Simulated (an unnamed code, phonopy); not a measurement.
# KF (Carobbiite): free energy at 300 K against volume, fitted and tested on a withheld row

System: KF (Carobbiite), 1 K and 1 F in the cell, space group Fm-3m. From the study “KF (Carobbiite, Fm-3m): thermal expansion from first principles”.

Method: DFT LDA, scalar-relativistic, plane waves, PAW (unnamed code).

Computed values, one withheld:

```
volume (Å³/atom)  free energy at 300 K (meV/atom)
          17.201                                ?
          17.461                             5.13
          17.574                             4.83
          17.955                             5.08
          18.344                             7.10
          18.741                            10.74
          19.147                            15.87
```

**Question.** Choose a law, fit it, and give the withheld free energy at 300 K (volume = 17.201 Å³/atom).

**Law.** Energy against volume follows the Birch–Murnaghan form, which is a polynomial in the Eulerian strain: third order, a cubic in t = (V/17.955)^(−2/3) − 1. In symbols, E = c0 + c1 t + c2 t² + c3 t³, with free energy at 300 K in meV/atom.

**Fit.** Least squares on 6 rows gives c0 = 5.0791, c1 = -81.1405, c2 = 4380.78 and c3 = 4348.19.

```
volume (Å³/atom)          t  computed     fit  computed − fit
          17.461   0.018773      5.13   5.129           0.001
          17.574   0.014401      4.83   4.832          -0.002
          17.955          0      5.08   5.079           0.001
          18.344  -0.014188      7.10   7.100           0.000
          18.741  -0.028159     10.74  10.741          -0.001
          19.147  -0.041946     15.87  15.870           0.000
```

The slope vanishes at t = 0.009137, so the minimum lies at V = 17.955 × (1 + t)^(−3/2) = 17.71 Å³/atom. There B = V d²E/dV² = (4/9)(1 + t)² (d²E/dt²) / V = 36.8 GPa.

**Prediction.** At volume = 17.201 Å³/atom, t = 0.029014, so the law predicts 6.519 meV/atom. The computed value is 6.49 meV/atom, 0.029 below the prediction. The row lies beyond the fitted rows, so this is an extrapolation. The miss is 25 times the rms residual of the fit, 0.001.

Wall times in the study that this comes from, which may hold more runs than are used here (unnamed code, LDA, KF, 2 atoms), all on 4 threads of Arm Neoverse V2, shared host:

| run | k-mesh | cutoff | q-mesh | runs | wall time |
| --- | --- | --- | --- | --- | --- |
| SCF | 6×6×6 | 420 eV | – | 1 | 0.76 s |
| cell relaxation | 8×8×8 | 420 eV | – | 3 | 0.77 to 2 s each |
| cell relaxation | 8×8×8 | 550 eV | – | 1 | 0.73 s |
| DFPT phonons and thermal expansion | 8×8×8 | 550 eV | 4×4×4 | 1 | 8.5 min |
| DFPT phonons and thermal expansion | 12×12×12 | 487.2 eV | 4×4×4 | 1 | 24 min |
| DFPT phonons and thermal expansion | 8×8×8 | 487.2 eV | 4×4×4 | 1 | 7.9 min |

[Logs are printed without paths, hosts, clocks, repeated set-up lines and the standing remarks that a program may print on its own settings, such as how far it seeks lower states.]

[Hosts, paths, dates, database ids (printed as entryN), source tags and the programs' standing remarks are cut or masked in the printed files.]

[A step with changed settings may run another functional than the one named; its input shows which.]
